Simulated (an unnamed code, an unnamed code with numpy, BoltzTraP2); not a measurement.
# BN: band edges, effective masses and transport, part 2 of 2

How do electrons and holes move in BN? Find the band edges, their curvature and the transport coefficients against doping.

unnamed code; DFT PBE, scalar-relativistic, plane waves, PAW.

So far, gap on the ground-state mesh (eV): step 2 (a first look on a coarse mesh) 5.21; step 3 (relaxing cell and atoms, k-mesh 12×12×6, smearing width 0.02 eV) 5.23; step 6 (k-mesh 12×12×6, smearing width 0.01 eV, other band count) 5.23.

## (7) Transport from the interpolated bands

The bands are interpolated by star functions and summed on a fine mesh. With rigid bands and one relaxation time τ, the Seebeck coefficient is free of τ and the conductivities scale with it.

This step: DFT PBE, scalar-relativistic, plane waves, PAW (unnamed code with numpy post-processing).

This step gave:

```yaml
hole_density_of_states_mass_at_300_k: 1.55 m_e, all valleys
electron_density_of_states_mass_at_300_k: 0.696 m_e, all valleys; rough where light
gap_used: 5.227 eV
```

Rigid bands, constant relaxation time; rows that the mesh does not resolve are left out; y agrees with x. Transport, by row, the first 40 of 48 rows:

| T (K) | doping (cm^-3, + holes) | mu - E_VBM (eV) | S x (uV/K) | S z (uV/K) | sigma/tau x (1/(Ω m s)) | sigma/tau z (1/(Ω m s)) | kappa_e/tau x (W/(m K s)) | kappa_e/tau z (W/(m K s)) | S² sigma/tau x (W/(m K² s)) | S² sigma/tau z (W/(m K² s)) | R_H, B along z (cm³/C) | Lorenz number (1e-8 V²/K²) | conductivity mass (m_e) | minority/majority carriers | mean S with tau ~ 1/DOS (uV/K) |
| --- | --- | --- | --- | --- | --- | --- | --- | --- | --- | --- | --- | --- | --- | --- | --- |
| 300 | -1.00e21 | 5.733 | -21.4 | -23 | 4.99e19 | 8.41e19 | 3.63e14 | 6.11e14 | 2.29e10 | 4.44e10 | -0.00623 | 2.42 | 0.46 | 2.40e-98 | -12.9 |
| 300 | -3.00e20 | 5.458 | -46.2 | -46.7 | 1.57e19 | 2.64e19 | 1.11e14 | 1.87e14 | 3.35e10 | 5.76e10 | -0.0208 | 2.35 | 0.439 | 3.30e-93 | -30.8 |
| 300 | -1.00e20 | 5.335 | -89.7 | -90.2 | 5.39e18 | 8.98e18 | 3.53e13 | 5.90e13 | 4.34e10 | 7.32e10 | -0.0623 | 2.19 | 0.428 | 1.10e-90 | -62.8 |
| 300 | -3.00e19 | 5.264 | -166.3 | -165.8 | 1.63e18 | 2.72e18 | 9.70e12 | 1.63e13 | 4.52e10 | 7.50e10 | -0.208 | 1.99 | 0.423 | 5.90e-89 | -128 |
| 300 | -1.00e19 | 5.224 | -251.9 | -250.8 | 5.44e17 | 9.11e17 | 3.08e12 | 5.21e12 | 3.45e10 | 5.73e10 | -0.624 | 1.9 | 0.423 | 8.50e-88 | -208.4 |
| 300 | -3.00e18 | 5.188 | -352.2 | -350.8 | 1.63e17 | 2.74e17 | 9.07e11 | 1.53e12 | 2.02e10 | 3.37e10 | -2.08 | 1.86 | 0.423 | 1.10e-86 | -306.6 |
| 300 | -1.00e18 | 5.159 | -445.9 | -444.3 | 5.43e16 | 9.13e16 | 3.01e11 | 5.09e11 | 1.08e10 | 1.80e10 | -6.25 | 1.85 | 0.423 | 1.10e-85 | -399.7 |
| 300 | -1.00e17 | 5.098 | -643.9 | -642.2 | 5.43e15 | 9.14e15 | 3.00e10 | 5.08e10 | 2.25e9 | 3.77e9 | -62.5 | 1.85 | 0.423 | 1.10e-83 | -597.4 |
| 300 | 1.00e17 | 0.1599 | 746.7 | 745.3 | 3.37e15 | 2.17e15 | 1.86e10 | 1.21e10 | 1.88e9 | 1.21e9 | 90.1 | 1.84 | 0.949 | 1.10e-83 | 702.3 |
| 300 | 1.00e18 | 0.1002 | 548.4 | 547 | 3.37e16 | 2.17e16 | 1.86e11 | 1.21e11 | 1.01e10 | 6.50e9 | 9.01 | 1.85 | 0.949 | 1.10e-85 | 504.1 |
| 300 | 3.00e18 | 0.0714 | 454 | 452.7 | 1.01e17 | 6.52e16 | 5.60e11 | 3.63e11 | 2.08e10 | 1.34e10 | 3 | 1.85 | 0.949 | 1.20e-86 | 409.9 |
| 300 | 1.00e19 | 0.0389 | 351.3 | 350 | 3.37e17 | 2.17e17 | 1.88e12 | 1.22e12 | 4.16e10 | 2.66e10 | 0.9 | 1.86 | 0.949 | 1.00e-87 | 307.7 |
| 300 | 3.00e19 | 0.0067 | 259.5 | 258.5 | 1.01e18 | 6.51e17 | 5.75e12 | 3.72e12 | 6.81e10 | 4.35e10 | 0.299 | 1.9 | 0.948 | 9.70e-89 | 217.6 |
| 300 | 1.00e20 | -0.0374 | 165.7 | 165.2 | 3.37e18 | 2.16e18 | 2.02e13 | 1.30e13 | 9.25e10 | 5.90e10 | 0.0889 | 2 | 0.95 | 5.30e-90 | 128.7 |
| 300 | 3.00e20 | -0.1005 | 95.6 | 95.6 | 1.01e19 | 6.44e18 | 6.53e13 | 4.22e13 | 9.20e10 | 5.88e10 | 0.0288 | 2.17 | 0.954 | 1.50e-91 | 68.1 |
| 300 | 1.00e21 | -0.2329 | 44.4 | 53.1 | 3.26e19 | 2.14e19 | 2.30e14 | 1.63e14 | 6.43e10 | 6.05e10 | 0.00783 | 2.4 | 0.976 | 2.70e-94 | 24.4 |
| 600 | -1.00e21 | 5.729 | -42.6 | -42.5 | 4.98e19 | 8.39e19 | 7.05e14 | 1.19e15 | 9.04e10 | 1.52e11 | -0.00622 | 2.36 | 0.461 | 1.00e-49 | -25.5 |
| 600 | -3.00e20 | 5.449 | -88.3 | -88.7 | 1.56e19 | 2.63e19 | 2.06e14 | 3.45e14 | 1.22e11 | 2.07e11 | -0.0208 | 2.19 | 0.441 | 7.70e-47 | -60.9 |
| 600 | -1.00e20 | 5.316 | -154.9 | -155.5 | 5.32e18 | 8.91e18 | 6.43e13 | 1.08e14 | 1.28e11 | 2.15e11 | -0.0623 | 2.02 | 0.432 | 3.00e-45 | -118.1 |
| 600 | -3.00e19 | 5.224 | -246.6 | -247 | 1.61e18 | 2.69e18 | 1.84e13 | 3.09e13 | 9.80e10 | 1.64e11 | -0.208 | 1.91 | 0.429 | 6.00e-44 | -203.8 |
| 600 | -1.00e19 | 5.159 | -337.7 | -337.9 | 5.38e17 | 9.00e17 | 6.01e12 | 1.01e13 | 6.13e10 | 1.03e11 | -0.623 | 1.87 | 0.428 | 6.40e-43 | -292.6 |
| 600 | -3.00e18 | 5.093 | -440.2 | -440.3 | 1.62e17 | 2.70e17 | 1.79e12 | 3.02e12 | 3.13e10 | 5.24e10 | -2.08 | 1.85 | 0.428 | 7.50e-42 | -394.2 |
| 600 | -1.00e18 | 5.035 | -534.5 | -534.5 | 5.38e16 | 9.00e16 | 5.95e11 | 1.00e12 | 1.54e10 | 2.57e10 | -6.24 | 1.85 | 0.428 | 6.90e-41 | -488.2 |
| 600 | -1.00e17 | 4.916 | -732.7 | -732.8 | 5.38e15 | 9.01e15 | 5.95e10 | 1.00e11 | 2.89e9 | 4.84e9 | -62.4 | 1.85 | 0.428 | 7.00e-39 | -686.4 |
| 600 | 1.00e17 | 0.3732 | 835.7 | 839.9 | 3.34e15 | 2.16e15 | 3.69e10 | 2.65e10 | 2.33e9 | 1.53e9 | 86.4 | 1.89 | 0.955 | 7.00e-39 | 789.7 |
| 600 | 1.00e18 | 0.254 | 637.3 | 641.6 | 3.34e16 | 2.16e16 | 3.69e11 | 2.65e11 | 1.36e10 | 8.91e9 | 8.64 | 1.89 | 0.955 | 6.90e-41 | 591.3 |
| 600 | 3.00e18 | 0.1969 | 542.8 | 547 | 1.00e17 | 6.49e16 | 1.11e12 | 7.96e11 | 2.95e10 | 1.94e10 | 2.88 | 1.89 | 0.955 | 7.70e-42 | 496.8 |
| 600 | 1.00e19 | 0.1338 | 439.4 | 443.8 | 3.34e17 | 2.16e17 | 3.70e12 | 2.66e12 | 6.45e10 | 4.26e10 | 0.863 | 1.9 | 0.955 | 6.80e-43 | 393.7 |
| 600 | 3.00e19 | 0.0743 | 345.8 | 350.4 | 1.00e18 | 6.49e17 | 1.12e13 | 8.05e12 | 1.20e11 | 7.97e10 | 0.287 | 1.91 | 0.956 | 7.20e-44 | 300.8 |
| 600 | 1.00e20 | 0.0027 | 245.9 | 251.4 | 3.34e18 | 2.16e18 | 3.80e13 | 2.75e13 | 2.02e11 | 1.37e11 | 0.0854 | 1.95 | 0.957 | 5.40e-45 | 202.8 |
| 600 | 3.00e20 | -0.0797 | 161.5 | 169.5 | 9.94e18 | 6.50e18 | 1.19e14 | 8.81e13 | 2.59e11 | 1.87e11 | 0.0278 | 2.06 | 0.961 | 3.60e-46 | 122.6 |
| 600 | 1.00e21 | -0.2221 | 87.9 | 105.9 | 3.20e19 | 2.26e19 | 4.26e14 | 3.33e14 | 2.47e11 | 2.53e11 | 0.00771 | 2.28 | 0.977 | 7.00e-48 | 55.3 |
| 900 | -1.00e21 | 5.722 | -62.9 | -62.7 | 4.96e19 | 8.35e19 | 1.02e15 | 1.71e15 | 1.96e11 | 3.29e11 | -0.00623 | 2.28 | 0.463 | 2.30e-33 | -38.5 |
| 900 | -3.00e20 | 5.433 | -123.7 | -124 | 1.55e19 | 2.61e19 | 2.91e14 | 4.88e14 | 2.37e11 | 4.01e11 | -0.0208 | 2.08 | 0.444 | 3.20e-31 | -89.2 |
| 900 | -1.00e20 | 5.283 | -200.6 | -201.2 | 5.26e18 | 8.82e18 | 9.21e13 | 1.55e14 | 2.12e11 | 3.57e11 | -0.0623 | 1.95 | 0.437 | 6.60e-30 | -159.5 |
| 900 | -3.00e19 | 5.166 | -297.3 | -297.9 | 1.59e18 | 2.66e18 | 2.69e13 | 4.51e13 | 1.40e11 | 2.36e11 | -0.208 | 1.88 | 0.434 | 1.00e-28 | -252.6 |
| 900 | -1.00e19 | 5.073 | -389.9 | -390.4 | 5.30e17 | 8.89e17 | 8.87e12 | 1.49e13 | 8.07e10 | 1.35e11 | -0.623 | 1.86 | 0.434 | 9.90e-28 | -343.9 |
| 900 | -3.00e18 | 4.978 | -492.9 | -493.4 | 1.59e17 | 2.67e17 | 2.65e12 | 4.46e12 | 3.87e10 | 6.49e10 | -2.08 | 1.85 | 0.433 | 1.10e-26 | -446.5 |
| 900 | -1.00e18 | 4.892 | -587.4 | -587.9 | 5.31e16 | 8.89e16 | 8.82e11 | 1.48e12 | 1.83e10 | 3.07e10 | -6.23 | 1.85 | 0.433 | 1.00e-25 | -540.8 |
| 900 | -1.00e17 | 4.713 | -785.7 | -786.2 | 5.31e15 | 8.89e15 | 8.82e10 | 1.48e11 | 3.28e9 | 5.50e9 | -62.3 | 1.85 | 0.433 | 1.00e-23 | -739.1 |

Mean of the diagonal. Seebeck coefficient against p-type doping:

| p-type doping (cm^-3) | 300 K (μV/K) | 600 K (μV/K) | 900 K (μV/K) |
| --- | --- | --- | --- |
| 1.0e17 | 746 | 837 | 894 |
| 1.0e18 | 548 | 639 | 696 |
| 3.0e18 | 454 | 544 | 601 |
| 1.0e19 | 351 | 441 | 498 |
| 3.0e19 | 259 | 347 | 404 |
| 1.0e20 | 166 | 248 | 303 |
| 3.0e20 | 95.6 | 164 | 215 |
| 1.0e21 | 47.3 | 93.9 | 133 |

The density of states by energy, zero at the valence-band maximum; read off at these points:

energy (eV), density of states (states/eV/cell) and a bar:
```
     -1.4      0.701 ##############################
     -1.2      0.603 ##########################
     -1.0      0.494 #####################
     -0.8      0.420 ##################
     -0.6      0.339 ###############
     -0.4      0.246 ###########
     -0.2      0.140 ######
      0.0      0.021 #
      0.2      0.000 
      0.4      0.000 
      0.6      0.000 
      0.8      0.000 
      1.0      0.000 
      1.2      0.000 
      1.4      0.000 
      1.6      0.000 
      1.8      0.000 
      2.0      0.000 
      2.2      0.000 
      2.4      0.000 
      2.6      0.000 
      2.8      0.000 
      3.0      0.000 
      3.2      0.000 
      3.4      0.000 
      3.6      0.000 
      3.8      0.000 
      4.0      0.000 
      4.2      0.000 
      4.4      0.000 
      4.6      0.000 
      4.8      0.000 
      5.0      0.000 
      5.2      0.002 
      5.4      0.042 ##
      5.6      0.061 ###
      5.8      0.078 ###
      6.0      0.097 ####
      6.2      0.114 #####
      6.4      0.180 ########
      6.6      0.515 ######################
```

Settings: bands on 24×24×12 points, 2650 star functions (5 a point), sums on 135×135×72; no shift of the gap.

The thermal density-of-states mass of electrons, 0.70 mₑ, agrees with 0.69 mₑ from the curvature and the valley count.

## (8) BoltzTraP2

BoltzTraP2 reads the same dense bands, as an independent check.

This step: DFT PBE, scalar-relativistic, plane waves, PAW; rigid bands, constant relaxation time (BoltzTraP2 26.3.1).

Launch:

```console
$ btp2 -vv -n 2 interpolate -m 5 -e -0.17 -E 0.17 boltztrap.boltztrap
$ btp2 -vv -n 2 integrate interpolation.bt2 250:800:250
```

It took 7.2 s on 2 threads of Arm Neoverse V2, shared host; peak memory 0.45 GiB; 7.9 s of CPU time.

Resolved: 1.6 or more steps of the interpolation mesh to the thermal or Fermi wavevector, and some 400 points in the thermal shell; interpolated between the rows of .condtens and .halltens to the stated doping; y agrees with x. Transport, by row:

| T (K) | doping (cm^-3, + holes) | mu - E_VBM (eV) | S x (uV/K) | S z (uV/K) | sigma/tau x (1/(Ω m s)) | sigma/tau z (1/(Ω m s)) | kappa_e/tau x (W/(m K s)) | kappa_e/tau z (W/(m K s)) | R_H xyz, B along z (cm³/C) | resolved by the mesh |
| --- | --- | --- | --- | --- | --- | --- | --- | --- | --- | --- |
| 250 | -1.00e21 | 5.732 | -21.4 | -10.5 | 5.04e19 | 9.44e19 | 2.93e14 | 5.00e14 | -0.00619 | no |
| 250 | -3.00e20 | 5.46 | -40 | -61.3 | 1.55e19 | 2.41e19 | 9.80e13 | 1.64e14 | -0.0212 | no |
| 250 | -1.00e20 | 5.337 | -71.6 | -87.8 | 5.44e18 | 9.51e18 | 2.98e13 | 4.21e13 | -0.062 | no |
| 250 | -3.00e19 | 5.267 | -148.1 | -132.6 | 1.59e18 | 2.68e18 | 8.30e12 | 1.54e13 | -0.213 | no |
| 250 | -1.00e19 | 5.23 | -226.6 | -223 | 5.42e17 | 9.49e17 | 2.64e12 | 3.94e12 | -0.624 | no |
| 250 | -1.00e18 | 5.175 | -419.2 | -431.9 | 5.43e16 | 8.91e16 | 2.55e11 | 3.20e11 | -6.23 | no |
| 250 | 1.00e18 | 0.0781 | 525 | 524 | 3.28e16 | 2.15e16 | 1.52e11 | 1.00e11 | 9.32 | no |
| 250 | 1.00e19 | 0.0264 | 327.4 | 327.6 | 3.30e17 | 2.16e17 | 1.57e12 | 1.01e12 | 0.929 | no |
| 250 | 3.00e19 | -0.0016 | 235.8 | 236.6 | 9.96e17 | 6.53e17 | 4.92e12 | 3.10e12 | 0.308 | no |
| 250 | 1.00e20 | -0.0423 | 149.1 | 144.7 | 3.32e18 | 2.20e18 | 1.72e13 | 1.11e13 | 0.0908 | no |
| 250 | 3.00e20 | -0.1027 | 76.4 | 79.8 | 1.01e19 | 6.46e18 | 5.63e13 | 3.56e13 | 0.029 | no |
| 250 | 1.00e21 | -0.2344 | 35.9 | 44.2 | 3.14e19 | 2.16e19 | 2.04e14 | 1.32e14 | 0.00809 | no |
| 500 | -1.00e21 | 5.73 | -35.7 | -29.4 | 4.98e19 | 8.71e19 | 5.96e14 | 9.58e14 | -0.00624 | no |
| 500 | -3.00e20 | 5.454 | -75.8 | -81.1 | 1.57e19 | 2.60e19 | 1.76e14 | 2.91e14 | -0.0207 | no |
| 500 | -1.00e20 | 5.323 | -135.2 | -134.8 | 5.30e18 | 8.89e18 | 5.50e13 | 9.02e13 | -0.0629 | no |
| 500 | -3.00e19 | 5.239 | -223.9 | -223.3 | 1.60e18 | 2.67e18 | 1.54e13 | 2.61e13 | -0.21 | no |
| 500 | -1.00e19 | 5.182 | -313.6 | -312.6 | 5.36e17 | 8.96e17 | 5.04e12 | 8.46e12 | -0.628 | no |
| 500 | -1.00e18 | 5.078 | -509.6 | -509.2 | 5.36e16 | 8.97e16 | 4.98e11 | 8.26e11 | -6.28 | no |
| 500 | 1.00e18 | 0.1998 | 613.9 | 614.3 | 3.32e16 | 2.17e16 | 3.07e11 | 2.11e11 | 8.86 | yes |
| 500 | 1.00e19 | 0.0992 | 416.1 | 416.7 | 3.32e17 | 2.17e17 | 3.09e12 | 2.13e12 | 0.884 | yes |
| 500 | 3.00e19 | 0.0489 | 322.9 | 323.6 | 9.98e17 | 6.50e17 | 9.35e12 | 6.45e12 | 0.294 | yes |
| 500 | 1.00e20 | -0.0133 | 224.2 | 225.3 | 3.33e18 | 2.17e18 | 3.19e13 | 2.23e13 | 0.087 | yes |
| 500 | 3.00e20 | -0.0887 | 142.3 | 146.2 | 9.95e18 | 6.46e18 | 1.01e14 | 7.20e13 | 0.0282 | yes |
| 500 | 1.00e21 | -0.227 | 74.3 | 89.5 | 3.20e19 | 2.22e19 | 3.66e14 | 2.77e14 | 0.00778 | yes |
| 750 | -1.00e21 | 5.726 | -53.1 | -50.1 | 4.97e19 | 8.45e19 | 8.64e14 | 1.44e15 | -0.00622 | yes |
| 750 | -3.00e20 | 5.442 | -107.1 | -108.9 | 1.56e19 | 2.61e19 | 2.49e14 | 4.15e14 | -0.0208 | no |
| 750 | -1.00e20 | 5.301 | -179.5 | -179.7 | 5.26e18 | 8.77e18 | 7.85e13 | 1.32e14 | -0.0627 | no |
| 750 | -3.00e19 | 5.196 | -273.9 | -274 | 1.59e18 | 2.65e18 | 2.27e13 | 3.82e13 | -0.209 | yes |
| 750 | -1.00e19 | 5.117 | -365.8 | -365.7 | 5.30e17 | 8.85e17 | 7.47e12 | 1.26e13 | -0.627 | yes |
| 750 | -1.00e18 | 4.965 | -562.9 | -562.8 | 5.31e16 | 8.86e16 | 7.41e11 | 1.25e12 | -6.27 | yes |
| 750 | 1.00e18 | 0.3393 | 666.8 | 675.3 | 3.29e16 | 2.19e16 | 4.58e11 | 3.53e11 | 8.5 | yes |
| 750 | 1.00e19 | 0.1894 | 468.9 | 477.5 | 3.29e17 | 2.19e17 | 4.61e12 | 3.56e12 | 0.849 | yes |
| 750 | 3.00e19 | 0.116 | 375 | 383.9 | 9.88e17 | 6.57e17 | 1.39e13 | 1.07e13 | 0.282 | yes |
| 750 | 1.00e20 | 0.0299 | 274.1 | 284 | 3.29e18 | 2.19e18 | 4.70e13 | 3.65e13 | 0.0839 | yes |
| 750 | 3.00e20 | -0.064 | 187.3 | 200.1 | 9.80e18 | 6.61e18 | 1.46e14 | 1.15e14 | 0.0273 | yes |
| 750 | 1.00e21 | -0.2143 | 108.3 | 128.3 | 3.16e19 | 2.31e19 | 5.18e14 | 4.16e14 | 0.00765 | yes |

## (9) Results

```json
{
 "gap": "5.227 eV, indirect",
 "valence-band maximum": "Γ",
 "conduction-band minimum": "K",
 "electron masses (mₑ)": "0.307, 0.514, 0.514",
 "electron valleys": "2",
 "hole masses along [100], from the top branch down (mₑ)": "1.35, 0.355",
 "hole masses along [001], from the top branch down (mₑ)": "1.28, 1.28",
 "Seebeck coefficient at 300 K, n-type 1e19 cm⁻³ (x, y, z)": "-252, -252, -251 µV/K",
 "Seebeck coefficient at 300 K, p-type 1e19 cm⁻³ (x, y, z)": "351, 351, 350 µV/K"
}
```

BN has an indirect gap of 5.23 eV at this level, from Γ to K, with conductivity masses of 0.42 mₑ (from the curvature) for electrons and 0.95 mₑ (thermal average) for holes. The conduction valley is anisotropic: its heaviest mass is 1.7 times its lightest. The valence top is 2-fold degenerate, so holes have several branches whose masses depend on direction. At 1e20 cm⁻³ and 300 K the power factor over τ is larger for holes, by a factor of 1.5; equal relaxation times are assumed, which favours heavy bands. Between 1e17 and 1e18 cm⁻³ the Seebeck coefficient of holes falls by 198 µV/K, the (k/e) ln 10 = 198 µV/K a decade of a non-degenerate gas. The Lorenz number goes from 1.84 there (1.86 for one parabolic band at constant τ) to 2.40 at 1e21 cm⁻³, near the degenerate limit of 2.44, in 1e-8 V²/K². Semilocal functionals usually give gaps that are too small, and light masses that are too light along with them.

[Launcher and loader lines and one remark on files are left out of these logs.]

[Logs are printed without paths, hosts, clocks, repeated set-up lines and the standing remarks that a program may print on its own settings, such as how far it seeks lower states.]

[Hosts, paths, dates, database ids (printed as entryN), source tags and the programs' standing remarks are cut or masked in the printed files.]
